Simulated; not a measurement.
# Mg_Zn (0) in a 54-atom cell of ZnS (F-43m), part 2 of 2

Wanted: the geometry of Mg_Zn at charge 0 in ZnS (F-43m), and the states that it brings. We take a cell of 54 host atoms with 1 Zn taken out and 1 Mg put in.

Plane-wave PAW DFT, r2SCAN; relaxation and single points of a defect supercell.

So far: Set-up; Geometry, r2SCAN.

### Step 3. Single point

Level of this step: plane-wave PAW DFT, r2SCAN; single point of a neutral defect supercell on the structure relaxed with r2SCAN; PAW set soft_1.

The relaxed structure is kept and the sampling changed to a 2×2×2 shifted mesh. This run also reports how far each state near the gap is spread.

The sampling is now a 2×2×2 shifted mesh.

q0.point/input.yaml reads:

```yaml
crystal:
  checkpoint: "../q0.relax.run"
  host: checkpoint
basis:
  ecutwfc: 500
  xc_grid: 2
hamiltonian:
  xc: r2scan
  pseudopotentials: { kind: paw, paw: { folder: soft_1 } }
kpoints:
  mp_grid: { grid: [2, 2, 2], shift: [0.5, 0.5, 0.5] }
scf:
  occupations: { method: fermi_dirac, width: 0.01 }
  max_iter: 80
output:
  forces: true
  eigenvalues: true
  charged_corrections:
    epsilon: 6.09
    static_epsilon: 9.21
    defect_position: [0.666667, 0.333333, 0.666667]
  eigenstates: { localisation: true }
  populations: true
  band_densities: [{ bands: [v1, v1] }, { bands: [c1, c1] }]
  write_density: true
  write_potential: true
  volumetric_format: npy
checkpoint:
  read: "../q0.relax.run"
  write: "../q0.point.run"
  compress: false
  write_wavefunctions: false
  write_every: 100000
```

Run with:

```sh
dft run input.yaml --threads 4 --pin off --max-ram 15073MiB --backend cpu --events-out ev --progress --plain --runs-dir out
```

Numbers of over 12 decimals in the logs are rounded to 6 here.

Log:

```text
[...]
crystal.checkpoint: the structure is that of <dir>, a `relax` run, at its step 5: its result, under r2scan at a charge of 0 e; 54 atoms read, 0 with a starting moment; crystal.structure_sha256 for this input is
[...]
Crystal: 54 atoms, lattice volume = 1057.178 Å³
Basis set: ecut = 500 eV, 26813 PW (Γ), exchange–correlation on 180×180×180 points (8 copies of the dense FFT grid, shifted against one another)
Bands: 296, of which v1, the nominal top of the filled ones, is band 242 counted from 1 (241 counted from 0)
Symmetry: 1 space group operations
[...]
k-points: 4 of 8 (time reversal used)
[...]
Stability of the state it starts from, as read at its close in the unpolarized treatment: not read negative (Ritz values of 1 − χ₀K, real part plus size of imaginary part, from 0.98 to 1.1, by its mixing steps under no symmetry)
[...]
SCF iter   7: F=-112905.144015 eV  HF=-112905.144015 eV  |F-HF|=4.89e-9  |Δ(HF+E_count)|=   7.96e-7  Δρ=2.21e-6  dr2=3.85e-8  dr2_τ=3.97e-9  ethr=2.07e-11  ⟨swp⟩=19.5  Hψ=13145  notcnv=0
SCF 1 converged in 7 iterations: F = -112905.144015 eV  dr2 = 3.85e-8
[...]
SCF converged after 7 iterations
Free energy (F): -112905.144015 eV
[...]
Internal energy: -112905.144015 eV  (E = F + TS)
E sigma→0 (E₀):  -112905.144015 eV
Fermi energy:    7.117964 eV
[...]
--- Forces (eV/Å), atoms counted from 1 ---
  atom   1  Zn     0.02594353     0.02315647     0.02637722
  atom   2  S     -0.02886010    -0.01398437    -0.03139927
  [... 19 atoms left out ...]
  atom  22  S     -0.01120346    -0.01206450    -0.01271868
  [... 1 atom left out ...]
  atom  24  S     -0.01712388    -0.01579387    -0.00938057
  [... 3 atoms left out ...]
  atom  28  S     -0.01721313    -0.00656531    -0.01987014
  atom  29  Zn     0.02457421     0.02678677     0.02292131
  [... 10 atoms left out ...]
  atom  40  S     -0.01327816    -0.01895325    -0.01745048
  atom  41  Zn     0.02285250     0.03192243     0.02707619
  [... 1 atom left out ...]
  atom  43  Zn     0.02476102     0.01994264     0.02554680
  [... 1 atom left out ...]
  atom  45  Zn     0.02679316     0.02766662     0.03013500
  [... 1 atom left out ...]
  atom  47  Mg    -0.00288791    -0.00433241    -0.00279110
  [... 5 atoms left out ...]
  atom  53  Zn     0.02250122     0.02913927     0.02332065
  [... 1 atom left out ...]
  max |Σ_I F_I| component: 4.13e-4 eV/Å
--- Band table (eV) ---
[...]
[... further k-points left out ...]
--- Löwdin populations: 54 sites ---
  site symbol       q [e]
     0     Zn     10.6754
     1      S      7.1353
  [... 19 atoms left out ...]
    21      S      7.1884
  [... 1 atom left out ...]
    23      S      7.1878
  [... 3 atoms left out ...]
    27      S      7.1877
    28     Zn     10.6737
  [... 10 atoms left out ...]
    39      S      7.1878
    40     Zn     10.6737
  [... 1 atom left out ...]
    42     Zn     10.6739
  [... 1 atom left out ...]
    44     Zn     10.6737
  [... 1 atom left out ...]
    46     Mg      8.5593
  [... 5 atoms left out ...]
    52     Zn     10.6739
  [... 1 atom left out ...]
  spilling = 0.010433 (of n_electrons = 484.000000)
--- Band densities, each state counted as filled ---
  window                                       electrons  max residual (eV)  cut levels
  bands: [v1, v1]                               2.000000             3.2e-9           1
  bands: [c1, c1]                               2.000000             1.6e-4           0
```

Elapsed: 3.3 min, on 4 threads of Arm Neoverse V1, shared host; peak memory 7.1 GiB.

In the SCF lines HF is the Harris–Foulkes energy and dr2 the Hartree energy of the density residual, in eV; the loop may stop once dr2 is under the threshold and the program's other checks hold. Hψ counts applications of the Hamiltonian.

Under r2SCAN at a 2×2×2 shifted mesh the largest force component on this structure is 0.03 eV/Å.

From eigenstates.tsv, first k-point; energies on the run's zero. The participation number counts the atoms that a state is spread over, of 54; bands count from 0.

| spin | band | energy (eV) | occupation | participation | largest share on | share |
| --- | --- | --- | --- | --- | --- | --- |
| both | 236 | 4.874 | 2.00 | 37.2 | S26 | 0.04 |
| both | 237 | 4.996 | 2.00 | 45.7 | S14 | 0.03 |
| both | 238 | 5.077 | 2.00 | 42.5 | S2 | 0.03 |
| both | 239 | 5.077 | 2.00 | 42.5 | S54 | 0.03 |
| both | 240 | 5.487 | 2.00 | 41.5 | S8 | 0.03 |
| both | 241 | 5.487 | 2.00 | 41.5 | S50 | 0.03 |
| both | 242 | 8.742 | 0.00 | 52.5 | Zn19 | 0.02 |
| both | 243 | 9.466 | 0.00 | 50.1 | Zn29 | 0.02 |
| both | 244 | 9.630 | 0.00 | 46.4 | Zn21 | 0.04 |
| both | 245 | 9.782 | 0.00 | 51.2 | Zn13 | 0.03 |
| both | 246 | 9.787 | 0.00 | 51.0 | Zn39 | 0.03 |

Under r2SCAN at the first k-point of a 2×2×2 shifted mesh, the highest filled state is spread over 41 of 54 atoms, and the lowest empty one, 3.25 eV above it, is spread over 53 of 54 atoms.

Valence electrons by atom (Löwdin), nearest atoms first, with the excess over far atoms of the same element, which can also hold differences between inequivalent host sites (the log counts sites from 0):

| atom | distance from the centre (Å) | electrons | excess |
| --- | --- | --- | --- |
| Mg47 | 0.01 | 8.559 | - |
| S22 | 2.40 | 7.188 | 0.053 |
| S28 | 2.41 | 7.188 | 0.052 |
| S40 | 2.41 | 7.188 | 0.053 |
| S24 | 2.41 | 7.188 | 0.053 |
| Zn53 | 3.83 | 10.674 | -0.001 |
| Zn29 | 3.83 | 10.674 | -0.001 |
| Zn45 | 3.83 | 10.674 | -0.001 |

Smooth density of the highest filled band in the ac plane at fractional y = 0.333, through the centre, with atoms of Zn and Mg within 0.45 Å of it.

Values in units of 1e-2 Å⁻³, 13 rows by 16 columns, each cell a mean:
```
0.9 0.1 0.5 0.4 0.1 0.8 0.2 0.3 0.5 0.1 0.4 0.6 0.2 0.6 0.2 0.1
0.0 0.0 0.4 1.0 0.6 0.1 0.0 0.2 0.6 0.6 0.1 0.0 0.1 0.6 1.0 0.3
0.1 0.0 0.0 0.3 0.5 0.2 0.0 0.0 0.1 0.3 0.2 0.0 0.0 0.1 0.4 0.4
0.2 0.0 0.0 0.0 0.3 0.5 0.0 0.0 0.0 0.0 0.0 0.0 0.0 0.0 0.1 0.5
1.7 0.1 0.3 0.2 0.1 1.8 0.2 0.2 0.2 0.0 0.0 0.0 0.2 0.2 0.1 0.5
0.1 0.1 0.5 0.9 0.3 0.1 0.1 0.2 0.7 0.4 0.1 0.0 0.1 0.5 0.6 0.1
0.1 0.0 0.1 0.5 0.7 0.2 0.0 0.0 0.3 0.5 0.2 0.0 0.0 0.1 0.5 0.4
0.0 0.0 0.0 0.1 0.2 0.1 0.0 0.0 0.0 0.1 0.1 0.0 0.0 0.0 0.1 0.2
1.7 0.1 0.2 0.1 0.3 2.3 0.2 0.2 0.1 0.1 1.8 0.7 0.1 0.2 0.1 0.9
0.3 0.1 0.6 0.7 0.1 0.2 0.1 0.4 0.8 0.3 0.1 0.2 0.2 0.8 0.5 0.1
0.1 0.0 0.2 0.8 0.7 0.1 0.0 0.1 0.6 0.8 0.2 0.0 0.1 0.4 0.9 0.4
0.1 0.0 0.0 0.1 0.2 0.1 0.0 0.0 0.1 0.2 0.2 0.0 0.0 0.0 0.2 0.2
1.0 0.0 0.1 0.0 0.4 1.6 0.1 0.1 0.0 0.1 1.5 0.3 0.1 0.1 0.0 0.9
```
Columns run along a (11.4 Å), rows up along c (11.4 Å). Atoms in or near the plane, at fractional coordinates: Zn at (0.00, 0.00), Zn at (0.00, 0.33), Zn at (0.00, 0.67), Zn at (0.33, 0.00), Zn at (0.33, 0.33), Zn at (0.33, 0.67), Zn at (0.67, 0.00), Zn at (0.67, 0.33), Mg at (0.67, 0.67).

Smooth density of the lowest empty band in the ac plane at fractional y = 0.333, through the centre, with atoms of Zn and Mg within 0.45 Å of it.

Ten steps, logarithmic in the rise over the least value, from '_' (0.04 × 1e-2 Å⁻³) to '@' (1.51 × 1e-2 Å⁻³), each cell a mean:
```
%%##++++====++==----##%%**++++++++++--::==####++++====++==::::++
========--==++++::::====++++==----====::::--==++==----++++==..::
==++++====++****==--==********==----====--==++++++++==++++++==--
++++++++==++++++==--==**********++----====++++******++++++====++
++++++++++++====::--++************++--::==++++********++++----==
********++++++======++**######****++==::::==++**********++====++
++******++++++====++****######******++--::--==++******++++++==**
@@******++++==--::++@@%%********++++==::__::__==++++++++++====%%
%%##++++======::__::##%%**++++++====::____::::::::--======--::++
========--======..__--==++++==--====--____::----::::--====--::--
++++++++==++++++------++++++++++++++==----==++++++==------======
++++++++++++++++----==++++**++++++++++====++++******++==----==++
++++****++++++==----++++********++++==--==++************++--==++
**********++++++++++++************++++++++**########******++++++
++++****++++++++++++************++++++++******####**********==**
@@**++++++++======++@@%%******++++++==--##@@##********++++++==%%
%%##==========--::--##%%**++++====--::::==####++++========----**
==--====::::----::::--==++++==--------..__::--====----====--::--
++++++++==----------==++++++++==++++====----==========****++====
++++**++++====------==++++++++++++++++========++++++==++**++++++
++********++++--::--==++++++**++++++==--==++++++++++++====----==
************++++====++++********++++======++******++++++======++
************++++====**++******++++++++==************++++++++==**
@@******++++++++==**@@%%++****++++++==--##@@##++**++++++======%%
```
Columns run along a (11.4 Å), rows up along c (11.4 Å). Atoms in or near the plane, at fractional coordinates: Zn at (0.00, 0.00), Zn at (0.00, 0.33), Zn at (0.00, 0.67), Zn at (0.33, 0.00), Zn at (0.33, 0.33), Zn at (0.33, 0.67), Zn at (0.67, 0.00), Zn at (0.67, 0.33), Mg at (0.67, 0.67).

Valence density in the ac plane at fractional y = 0.333, through the centre, with atoms of Zn and Mg within 0.45 Å of it. It is the smooth field of the valence electrons, not physical close to the nuclei.

Values in e/Å³, 13 rows by 16 columns, each cell a mean:
```
 7  1  0  1  1  7  2  0  1  0  4  4  0  0  0  2
 0  0  0  1  1  0  0  0  1  1  0  0  0  0  1  0
 0  0  0  0  0  0  0  0  0  0  0  0  0  0  0  0
 3  0  0  0  2  5  0  0  0  0  5  1  0  0  0  4
14  1  0  0  2 16  2  0  0  0 10  6  0  0  0  5
 0  0  0  1  1  0  0  0  1  1  0  0  0  0  1  0
 0  0  0  0  0  0  0  0  0  1  0  0  0  0  0  0
 0  0  0  0  1  1  0  0  0  0  1  0  0  0  0  1
15  1  0  0  3 19  2  0  0  1 16  6  0  0  0  8
 2  1  0  1  1  2  1  0  1  1  1  2  0  1  1  1
 0  0  0  1  1  0  0  0  0  1  0  0  0  0  1  0
 0  0  0  0  0  0  0  0  0  0  0  0  0  0  0  0
 9  0  0  0  3 14  1  0  0  1 13  4  0  0  0  8
```
Columns run along a (11.4 Å), rows up along c (11.4 Å). Atoms in or near the plane, at fractional coordinates: Zn at (0.00, 0.00), Zn at (0.00, 0.33), Zn at (0.00, 0.67), Zn at (0.33, 0.00), Zn at (0.33, 0.33), Zn at (0.33, 0.67), Zn at (0.67, 0.00), Zn at (0.67, 0.33), Mg at (0.67, 0.67).

### Step 4. Results

```yaml
charge: 0
total_moment: none, the run has no spin polarisation
energy_gained_in_the_first_finished_relaxation_of_this_state_as_set_up: 0.70 eV, from the randomly displaced start
largest_displacement_from_the_ideal_sites: 0.08 Å
neighbours_of_mg47: S 2.41, S 2.41, S 2.41, S 2.41, Zn 3.82, Zn 3.82, Zn 3.82, Zn 3.83, Zn 3.83, Zn 3.83, Zn 3.83, Zn 3.83, Zn 3.83, Zn 3.84 Å
move_of_mg47_off_its_site: 0.01 Å
highest_filled_state_at_the_first_k_point: spread over 41 of 54 atoms
lowest_empty_state_at_the_first_k_point: 3.25 eV above it, spread over 53 of 54 atoms
```

What this shows: At charge 0 the cell relaxes by 0.70 eV from its start (a figure that depends in part on that start) in its first finished relaxation; after the last one (r2SCAN) atoms stand up to 0.08 Å from the ideal sites; at the first k-point the highest filled state is spread over 41 of 54 atoms and the lowest empty one lies 3.25 eV above it. place-levels (r2SCAN) holds charge 0 at 0 μB, and puts (+1/0) at 0.00 eV (with band filling) and (0/−1) at 2.71 eV (with band filling) above the valence top, with a gap of 2.70 eV. The energy fell by 0.699 eV from the randomly displaced start; against the sites as typed, S40 ends farthest off, by 0.08 Å. Keep in mind: r2SCAN makes the gap too small and tends to spread out bound carriers.

[Logs are printed without paths, hosts, clocks, repeated set-up lines and the standing remarks that a program may print on its own settings, such as how far it seeks lower states.]

[Hosts, paths, dates, database ids (printed as entryN), source tags and the programs' standing remarks are cut or masked in the printed files.]

[A defect's name tells the site on which it was built; relaxed atoms can leave that site.]

[For some hosts the program warned that the k-mesh of the response run may be too coarse for force constants and the static dielectric constant; such warnings are not shown here.]
